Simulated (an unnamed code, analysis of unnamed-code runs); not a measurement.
## MgIn2S4 (Fd-3m), nudged elastic band: V_S hop (3.6 Å) (q = +2)

How high is the barrier when S changes place in MgIn2S4 (Fd-3m)? The case: V_S hop (3.6 Å), charge +2, in a cell of 56 host atoms with 1 S taken out.

Main program and level: unnamed code; plane-wave PAW DFT, PBEsol; nudged elastic band between two relaxed defect structures at fixed charge in a uniform background.

Most raw output is cut from this account.

### Step 1. Set-up

The cell holds 55 atoms: 8 Mg, 16 In and 31 S. Cell: a = 10.758 Å, b = 10.758 Å, c = 10.758 Å, α = 90.0°, β = 90.0°, γ = 90.0°. It derives from MgIn2S4 (space group Fd-3m). Nearest the centre at fractional (0.750, 0.750, 0.368): S32 at 1.79 Å, In20 at 1.90 Å, In24 at 1.90 Å, S36 at 3.10 Å, S48 at 3.10 Å, In12 at 3.23 Å, In16 at 3.23 Å, S28 at 3.36 Å. The cell carries charge +2.

The cell's shortest repeat is 10.8 Å.

### Step 2. Relaxation of the start point, charge +2

A barrier is counted from a minimum, so both ends are relaxed first. Small random displacements break the symmetry of the ideal sites, so that the defect can distort if it gains by it. The charge of +2 is set by the electron count, and a uniform background keeps the cell neutral.

The input, qp2.start/input.yaml:

```yaml
crystal:
  lattice:
    - [10.75817517, 0.0, 0.0]
    - [0.0, 10.75817517, 0.0]
    - [0.0, 0.0, 10.75817517]
  atoms:
    - { symbol: Mg, position: [0.0, 0.0, 0.5] }
    - { symbol: Mg, position: [0.0, 0.5, 0.0] }
    - { symbol: Mg, position: [0.5, 0.0, 0.0] }
    - { symbol: Mg, position: [0.5, 0.5, 0.5] }
    - { symbol: Mg, position: [0.25, 0.25, 0.75] }
    - { symbol: Mg, position: [0.25, 0.75, 0.25] }
    - { symbol: Mg, position: [0.75, 0.25, 0.25] }
    - { symbol: Mg, position: [0.75, 0.75, 0.75] }
[... 43 atom lines left out ...]
    - { symbol: S, position: [0.11769291, 0.38230709, 0.61769291] }
    - { symbol: S, position: [0.11769291, 0.88230709, 0.11769291] }
    - { symbol: S, position: [0.61769291, 0.38230709, 0.11769291] }
    - { symbol: S, position: [0.61769291, 0.88230709, 0.61769291] }
total_charge: 2
basis:
  ecutwfc: 420
  xc_grid: 2
hamiltonian:
  xc: pbesol
kpoints:
  mp_grid: { grid: [1, 1, 1], shift: [0.25, 0.25, 0.25] }
scf:
  occupations: { method: fixed }
  max_iter: 150
output:
  forces: true
relax:
  f_tol: 0.02
  max_steps: 70
  random_displacement: { amplitude: 0.03, seed: 6463 }
```

Started as:

```console
> dft run input.yaml --threads 32 --pin off --max-ram 84787MiB --backend cuda --events-out ev --progress --plain --runs-dir out --max-vram 78GiB
```

Run time: 4.8 s. Hardware: 1 × NVIDIA GB200 with 32 threads of Arm Neoverse V2, shared host; peak memory 1.4 GiB.

Step by step:

| step | energy less that of the first step (eV) | largest force component (eV/Å) |
| --- | --- | --- |
| 1 | 0.0000 | 1.5349 |
| 3 | -1.3363 | 0.2610 |
| 5 | -1.4749 | 0.0886 |
| 7 | -1.5115 | 0.0593 |
| 9 | -1.5354 | 0.0462 |
| 11 | -1.5366 | 0.0161 |

The atoms that moved most (Å, from the sites as typed, ahead of the random displacement, the mean shift of all atoms taken out):

| atom | dx | dy | dz | length |
| --- | --- | --- | --- | --- |
| Mg4 | -0.890 | -0.891 | 0.898 | 1.547 |
| In12 | 0.027 | 0.027 | -0.347 | 0.349 |
| In20 | 0.341 | 0.020 | -0.027 | 0.343 |
| In24 | 0.019 | 0.341 | -0.027 | 0.343 |
| S40 | -0.004 | -0.005 | -0.204 | 0.204 |
| S38 | 0.200 | 0.004 | 0.007 | 0.200 |
| S39 | 0.005 | 0.200 | 0.008 | 0.200 |
| Mg5 | -0.103 | -0.103 | 0.098 | 0.175 |

Neighbours of S32 at the end:

| atom | distance (Å) |
| --- | --- |
| Mg1 | 2.519 |
| In20 | 2.565 |
| In24 | 2.566 |
| In16 | 2.644 |
| S48 | 3.510 |
| S36 | 3.510 |
| S28 | 3.704 |
| S55 | 3.704 |

Numbers from this step:

```yaml
free_energy: -131194.0205 eV
r_m_s_move_of_the_farther_half_of_the_atoms: 0.08641 Å
largest_move_from_the_ideal_geometry_of_this_structure_a_common_shift_of_the_far_atoms_taken_out: 1.566 Å
```

The relaxation gained 1.537 eV and ended with a largest force component of 0.016 eV/Å.

### Step 3. Relaxation of the end point, charge +2

The end point is relaxed in the same cell and settings, so that the two energies compare. Atoms more than 3.2 Å from the middle of the hop start where the first relaxation left them, the nearer ones on or close to their ideal places, with small random displacements.

The input, qp2.end/input.yaml:

```yaml
crystal:
  lattice:
    - [10.75817517, 0.0, 0.0]
    - [0.0, 10.75817517, 0.0]
    - [0.0, 0.0, 10.75817517]
  atoms:
    - { symbol: Mg, position: [-0.00204553, -0.00213571, 0.50234037] }
    - { symbol: Mg, position: [-0.00151777, 0.49883872, 0.00319324] }
[... 5 atom lines left out ...]
    - { symbol: Mg, position: [0.75379127, 0.75384493, 0.74226128] }
[... 3 atom lines left out ...]
    - { symbol: In, position: [0.62741202, 0.62746344, 0.09431557] }
[... 3 atom lines left out ...]
    - { symbol: In, position: [0.87530317, 0.87532236, 0.1262065] }
[... 3 atom lines left out ...]
    - { symbol: In, position: [0.875, 0.625, 0.375] }
[... 3 atom lines left out ...]
    - { symbol: In, position: [0.625, 0.875, 0.375] }
[... 3 atom lines left out ...]
    - { symbol: S, position: [0.88616472, 0.61683765, 0.61283642] }
[... 3 atom lines left out ...]
    - { symbol: S, position: [0.632116, 0.632116, 0.367884] }
[... 3 atom lines left out ...]
    - { symbol: S, position: [0.86769291, 0.63230709, 0.13230709] }
[... 6 atom lines left out ...]
    - { symbol: S, position: [0.8860485, 0.38847889, 0.38379946] }
[... 4 atom lines left out ...]
    - { symbol: S, position: [0.63230709, 0.86769291, 0.13230709] }
[... 6 atom lines left out ...]
    - { symbol: S, position: [0.61683075, 0.88623834, 0.61283423] }
total_charge: 2
basis:
  ecutwfc: 420
  xc_grid: 2
hamiltonian:
  xc: pbesol
kpoints:
  mp_grid: { grid: [1, 1, 1], shift: [0.25, 0.25, 0.25] }
scf:
  occupations: { method: fixed }
  max_iter: 150
output:
  forces: true
relax:
  f_tol: 0.02
  max_steps: 70
  random_displacement: { amplitude: 0.01, seed: 6463 }
```

It took 6.3 s on 1 × NVIDIA GB200 with 32 threads; peak memory 1.4 GiB; 29 s of CPU time.

Step by step:

| step | energy less that of the first step (eV) | largest force component (eV/Å) |
| --- | --- | --- |
| 1 | 0.0000 | 1.3980 |
| 3 | -1.7058 | 0.2533 |
| 5 | -1.9182 | 0.1235 |
| 7 | -2.0859 | 0.2653 |
| 9 | -2.3384 | 0.3419 |
| 11 | -2.5316 | 0.1315 |
| 13 | -2.5668 | 0.0374 |
| 15 | -2.5693 | 0.0151 |
| 16 | -2.5693 | 0.0152 |

The atoms that moved most (Å, from the sites as typed, ahead of the random displacement):

| atom | dx | dy | dz | length |
| --- | --- | --- | --- | --- |
| Mg4 | 0.907 | 0.908 | -0.891 | 1.563 |
| Mg1 | 0.871 | 0.872 | 0.842 | 1.493 |
| In24 | -0.344 | -0.027 | -0.010 | 0.345 |
| In20 | -0.027 | -0.344 | -0.010 | 0.345 |
| In16 | -0.029 | -0.029 | -0.339 | 0.342 |
| In12 | -0.033 | -0.034 | 0.336 | 0.340 |
| S38 | -0.272 | -0.045 | -0.002 | 0.275 |
| S39 | -0.046 | -0.272 | -0.003 | 0.275 |

Neighbours of S32 at the end:

| atom | distance (Å) |
| --- | --- |
| Mg4 | 2.518 |
| In20 | 2.567 |
| In24 | 2.567 |
| In12 | 2.641 |
| S36 | 3.506 |
| S48 | 3.506 |
| S55 | 3.712 |
| S28 | 3.712 |

Read from the output:

```
free energy                                                                                       : -131194.0165 eV
r.m.s. move of the farther half of the atoms                                                      : 0.08183 Å
largest move from the ideal geometry of this structure, a common shift of the far atoms taken out : 1.496 Å
```

The relaxation gained 2.569 eV and ended with a largest force component of 0.015 eV/Å. The end lies 0.004 eV above the start.

### Step 4. Nudged elastic band, charge +2

5 movable images are laid between the ends on a pair-potential path, which keeps atoms from colliding in the first guess. Each image feels the true force across the path and a spring force along it. The highest image is set to climb to the top of the path.

This step: plane-wave PAW DFT, PBEsol; nudged elastic band between two relaxed defect structures at fixed charge in a uniform background.

The input, qp2.neb/input.yaml:

```yaml
crystal:
  lattice:
    - [10.75817517, 0.0, 0.0]
    - [0.0, 10.75817517, 0.0]
    - [0.0, 0.0, 10.75817517]
  atoms:
    - { symbol: Mg, position: [-0.00213464, -0.00212531, 0.50055494] }
    - { symbol: Mg, position: [-0.00160688, 0.49884913, 0.00140781] }
    - { symbol: Mg, position: [0.49867724, -0.00167325, 0.00148019] }
    - { symbol: Mg, position: [0.41714061, 0.41717768, 0.58329133] }
    - { symbol: Mg, position: [0.24024966, 0.24039973, 0.75885892] }
    - { symbol: Mg, position: [0.25899674, 0.75366764, 0.24536455] }
    - { symbol: Mg, position: [0.75352108, 0.2589537, 0.24534008] }
    - { symbol: Mg, position: [0.75370216, 0.75385533, 0.74047585] }
    - { symbol: In, position: [0.12322889, 0.1233141, 0.12766869] }
    - { symbol: In, position: [0.12933138, 0.62801562, 0.62845232] }
    - { symbol: In, position: [0.62788579, 0.12949728, 0.628517] }
    - { symbol: In, position: [0.62732291, 0.62747385, 0.09253014] }
    - { symbol: In, position: [0.37471104, 0.37482294, 0.11764621] }
    - { symbol: In, position: [0.3746692, 0.88226178, 0.62496656] }
    - { symbol: In, position: [0.88217471, 0.37478164, 0.62497181] }
    - { symbol: In, position: [0.87521406, 0.87533277, 0.12442107] }
    - { symbol: In, position: [0.37166355, 0.12979072, 0.37228581] }
    - { symbol: In, position: [0.37122086, 0.62762728, 0.86989174] }
    - { symbol: In, position: [0.87262793, 0.12323134, 0.87670984] }
    - { symbol: In, position: [0.90658857, 0.62677224, 0.37230303] }
    - { symbol: In, position: [0.12967659, 0.37180216, 0.37229096] }
    - { symbol: In, position: [0.1231319, 0.87273411, 0.87674177] }
    - { symbol: In, position: [0.62750713, 0.37130781, 0.86986927] }
    - { symbol: In, position: [0.62666109, 0.90666279, 0.37229021] }
    - { symbol: S, position: [0.38355334, 0.13034599, 0.61671243] }
    - { symbol: S, position: [0.38890599, 0.61695437, 0.11359654] }
    - { symbol: S, position: [0.8803095, 0.11653896, 0.11998376] }
    - { symbol: S, position: [0.8860756, 0.61684806, 0.61105099] }
    - { symbol: S, position: [0.36853574, 0.36861831, 0.36579989] }
    - { symbol: S, position: [0.36716409, 0.86981653, 0.86578751] }
    - { symbol: S, position: [0.86969717, 0.36727491, 0.86583234] }
    - { symbol: S, position: [0.86067291, 0.8607561, 0.36936746] }
    - { symbol: S, position: [0.36697714, 0.13412615, 0.13006333] }
    - { symbol: S, position: [0.36847142, 0.63452513, 0.6305979] }
    - { symbol: S, position: [0.86983005, 0.13417699, 0.6324128] }
    - { symbol: S, position: [0.86138738, 0.63075422, 0.13791839] }
    - { symbol: S, position: [0.11245306, 0.11262463, 0.88761503] }
    - { symbol: S, position: [0.13615214, 0.61806044, 0.38269822] }
    - { symbol: S, position: [0.61800914, 0.13623746, 0.38278477] }
    - { symbol: S, position: [0.61717812, 0.61715509, 0.86316001] }
    - { symbol: S, position: [0.38326264, 0.38321114, 0.86840452] }
    - { symbol: S, position: [0.38840435, 0.88618979, 0.382094] }
    - { symbol: S, position: [0.88595939, 0.3884893, 0.38201403] }
    - { symbol: S, position: [0.87988741, 0.88008735, 0.88299478] }
    - { symbol: S, position: [0.13398668, 0.36707378, 0.13006841] }
    - { symbol: S, position: [0.13408799, 0.86991404, 0.63245933] }
    - { symbol: S, position: [0.63446347, 0.36862744, 0.63058008] }
    - { symbol: S, position: [0.63069773, 0.86149069, 0.13790148] }
    - { symbol: S, position: [0.12967416, 0.12982581, 0.36830621] }
    - { symbol: S, position: [0.12944837, 0.63215634, 0.87006232] }
    - { symbol: S, position: [0.63202462, 0.12951157, 0.8701581] }
    - { symbol: S, position: [0.13014576, 0.38362599, 0.61665853] }
    - { symbol: S, position: [0.11640829, 0.88040576, 0.12007356] }
    - { symbol: S, position: [0.61690989, 0.38901663, 0.11360989] }
    - { symbol: S, position: [0.61674164, 0.88624874, 0.6110488] }
total_charge: 2
basis:
  ecutwfc: 420
  xc_grid: 2
hamiltonian:
  xc: pbesol
kpoints:
  mp_grid: { grid: [1, 1, 1], shift: [0.25, 0.25, 0.25] }
scf:
  occupations: { method: fixed }
  max_iter: 150
output:
  forces: true
neb:
  images: 5
  f_tol: 0.04
  climbing: true
  initial_path: idpp
  max_iterations: 45
  order_check: false
  final_atoms:
    - { symbol: Mg, position: [0.07547966, 0.07595373, 0.58212911] }
    - { symbol: Mg, position: [-0.00286494, 0.49849191, 0.00481386] }
[... 5 atom lines left out ...]
    - { symbol: Mg, position: [0.74202054, 0.74249428, 0.74406103] }
[... 3 atom lines left out ...]
    - { symbol: In, position: [0.6208797, 0.62135652, 0.12714983] }
[... 3 atom lines left out ...]
    - { symbol: In, position: [0.86919976, 0.86967342, 0.09621384] }
[... 3 atom lines left out ...]
    - { symbol: In, position: [0.86900513, 0.59003271, 0.37558381] }
[... 3 atom lines left out ...]
    - { symbol: In, position: [0.58955845, 0.86948285, 0.37558312] }
[... 3 atom lines left out ...]
    - { symbol: S, position: [0.87907588, 0.61094896, 0.61424454] }
[... 3 atom lines left out ...]
    - { symbol: S, position: [0.63479443, 0.63527005, 0.37181191] }
[... 3 atom lines left out ...]
    - { symbol: S, position: [0.86526255, 0.63533135, 0.14137121] }
[... 6 atom lines left out ...]
    - { symbol: S, position: [0.87831843, 0.36054468, 0.38510934] }
[... 4 atom lines left out ...]
    - { symbol: S, position: [0.634857, 0.86573826, 0.14137048] }
[... 6 atom lines left out ...]
    - { symbol: S, position: [0.61047578, 0.87955081, 0.614244] }
```

Run time: 37 s. Hardware: 1 × NVIDIA GB200 with 32 threads; peak memory 2.1 GiB; 2.7 min of CPU time.

Images along the path:

| image | path (Å) | energy (eV) | S32: x, y, z (Å) |
| --- | --- | --- | --- |
| 0 | 0.000 | 0.0000 | 9.259, 9.260, 3.974 |
| 1 | 1.125 | 0.6078 | 9.104, 9.106, 4.103 |
| 2 | 2.250 | 1.2873 | 8.722, 8.724, 4.616 |
| 3 | 3.376 | 1.3783 | 7.991, 7.994, 4.929 |
| 4 | 4.497 | 1.2000 | 7.338, 7.342, 4.462 |
| 5 | 5.618 | 0.5719 | 6.966, 6.971, 4.085 |
| 6 | 6.740 | 0.0040 | 6.829, 6.834, 4.000 |

Numbers from this step:

| Item | Value |
| --- | --- |
| free energy | -131192.6422 eV |
| barrier forward | 1.378 eV |
| barrier backward | 1.374 eV |
| end less start | 0.004039 eV |
| hop length | 3.434 Å |

Track of the atom that was set to move:

| image | x (Å) | y (Å) | z (Å) | nearest neighbour | distance (Å) |
| --- | --- | --- | --- | --- | --- |
| 0 | 9.259 | 9.26 | 3.974 | Mg | 2.519 |
| 1 | 9.104 | 9.106 | 4.103 | In | 2.504 |
| 2 | 8.722 | 8.724 | 4.616 | In | 2.416 |
| 3 | 7.991 | 7.994 | 4.929 | In | 2.4 |
| 4 | 7.338 | 7.342 | 4.462 | In | 2.417 |
| 5 | 6.966 | 6.971 | 4.085 | In | 2.507 |
| 6 | 6.829 | 6.834 | 4 | Mg | 2.518 |

The band met its tolerance of 0.04 eV/Å after 31 iterations, with image 3 on top (the start counts as 0). S32, which moves farthest between the ends, has 1 Mg at 2.52 Å and 3 In at 2.57 to 2.64 Å nearest at the start and 2 In at 2.40 Å and 1 Mg at 2.63 Å at the top. In at least one step between neighbouring images a covalent bond changes partner or an atom goes far. The images sample such a step coarsely, so the top may lie higher.

### Step 5. Single point at the start point, PBEsol, denser k-mesh

Three single points on a mesh of more k-points (start, top, end) test the sampling. The start is shown; top and end are run alike.

This step: plane-wave PAW DFT, PBEsol; single point of a defect supercell on a structure of the PBEsol path.

The input, qp2.start.mesh/input.yaml:

```yaml
crystal:
  lattice:
    - [10.75817517, 0.0, 0.0]
    - [0.0, 10.75817517, 0.0]
    - [0.0, 0.0, 10.75817517]
  atoms:
    - { symbol: Mg, position: [-0.00213464, -0.00212531, 0.50055494] }
    - { symbol: Mg, position: [-0.00160688, 0.49884913, 0.00140781] }
[... 5 atom lines left out ...]
    - { symbol: Mg, position: [0.75370216, 0.75385533, 0.74047585] }
[... 3 atom lines left out ...]
    - { symbol: In, position: [0.62732291, 0.62747385, 0.09253014] }
[... 3 atom lines left out ...]
    - { symbol: In, position: [0.87521406, 0.87533277, 0.12442107] }
[... 3 atom lines left out ...]
    - { symbol: In, position: [0.90658857, 0.62677224, 0.37230303] }
[... 3 atom lines left out ...]
    - { symbol: In, position: [0.62666109, 0.90666279, 0.37229021] }
[... 3 atom lines left out ...]
    - { symbol: S, position: [0.8860756, 0.61684806, 0.61105099] }
[... 3 atom lines left out ...]
    - { symbol: S, position: [0.86067291, 0.8607561, 0.36936746] }
[... 3 atom lines left out ...]
    - { symbol: S, position: [0.86138738, 0.63075422, 0.13791839] }
[... 6 atom lines left out ...]
    - { symbol: S, position: [0.88595939, 0.3884893, 0.38201403] }
[... 4 atom lines left out ...]
    - { symbol: S, position: [0.63069773, 0.86149069, 0.13790148] }
[... 6 atom lines left out ...]
    - { symbol: S, position: [0.61674164, 0.88624874, 0.6110488] }
total_charge: 2
basis:
  ecutwfc: 420
  xc_grid: 2
hamiltonian:
  xc: pbesol
kpoints:
  mp_grid: { grid: [2, 2, 2], shift: [0.5, 0.5, 0.5] }
scf:
  occupations: { method: fixed }
  max_iter: 150
output:
  forces: true
  eigenvalues: true
checkpoint:
  write: "../qp2.start.mesh.run"
  compress: false
  write_wavefunctions: false
  write_every: 100000
```

The job ended after 2.4 s (1 × NVIDIA GB200 with 32 threads; peak memory 1.3 GiB; 4.9 s of CPU time).

Numbers from this step:

```
free energy : -131194.0177 eV
```

### Step 6. Barrier from single points, PBEsol, denser k-mesh

Analysis of the runs above: barrier from PBEsol single points on the PBEsol path.

It gives:

```yaml
barrier_forward: 1.453 eV
barrier_backward: 1.453 eV
end_less_start: 2.17e-5 eV
```

This gives 1.453 eV against the band's 1.378 eV (backward 1.453 against 1.374 eV). This mesh holds only the band's own point and its sign variants, so it tests the average over those and no finer sampling.

### Step 7. Single point at the start point, LDA

Three single points with LDA show how much the barrier depends on that choice; lattice and path are kept. The start is shown; top and end are run alike.

This step: plane-wave PAW DFT, LDA; single point of a defect supercell on a structure of the PBEsol path.

qp2.start.lda/input.yaml, as its differences from qp2.start.mesh/input.yaml of step 5:

```diff
@@ -35,5 +35,5 @@
 hamiltonian:
-  xc: pbesol
+  xc: lda
 kpoints:
-  mp_grid: { grid: [2, 2, 2], shift: [0.5, 0.5, 0.5] }
+  mp_grid: { grid: [1, 1, 1], shift: [0.25, 0.25, 0.25] }
 scf:
@@ -45,3 +45,3 @@
 checkpoint:
-  write: "../qp2.start.mesh.run"
+  write: "../qp2.start.lda.run"
   compress: false
```

Elapsed: 1.6 s, on 1 × NVIDIA GB200 with 32 threads; peak memory 1.3 GiB.

Numbers from this step:

```yaml
free_energy: -129541.9472 eV
```

### Step 8. Barrier from single points, LDA

Analysis of the runs above: barrier from LDA single points on the PBEsol path.

It gives:

```yaml
barrier_forward: 1.362 eV
barrier_backward: 1.363 eV
end_less_start: -0.001630 eV
```

This gives 1.362 eV against the band's 1.378 eV.

### Step 9. Summary of results

* barrier forward: 1.38 eV (in doubt, see below)
* barrier backward: 1.37 eV
* end less start: 0.00 eV
* hop length: 3.43 Å
* band iterations, as the log counts them: 31
* barrier from single points, PBEsol, denser k-mesh: 1.45 eV (in doubt, see below)
* barrier from single points, LDA: 1.36 eV (in doubt, see below)

What this shows: The top of the band lies 1.38 eV above the start and 1.37 eV above the end, which are alike in energy and neighbours. In at least one step between neighbouring images a covalent bond changes partner or an atom goes far. The images sample such a step coarsely, so the top may lie higher. On the mesh of more k-points the top lies 1.45 eV above the start and 1.45 eV above the end, so the band's own sampling is not converged. Across functionals on this path (PBEsol 1.378 and LDA 1.362 eV) the forward values spread by 0.017 eV. The order of the top as a saddle was not checked for all atoms, so a bent path could be lower. No image-charge correction is applied; it largely cancels along a path if the charge stays localised alike. Limits: one k-point off the zone centre stands for the whole zone; spin–orbit coupling, which can matter with heavy atoms, is left out.

[Logs are printed without paths, hosts, clocks, repeated set-up lines and the standing remarks that a program may print on its own settings, such as how far it seeks lower states.]

[Hosts, paths, dates, database ids (printed as entryN), source tags and the programs' standing remarks are cut or masked in the printed files.]
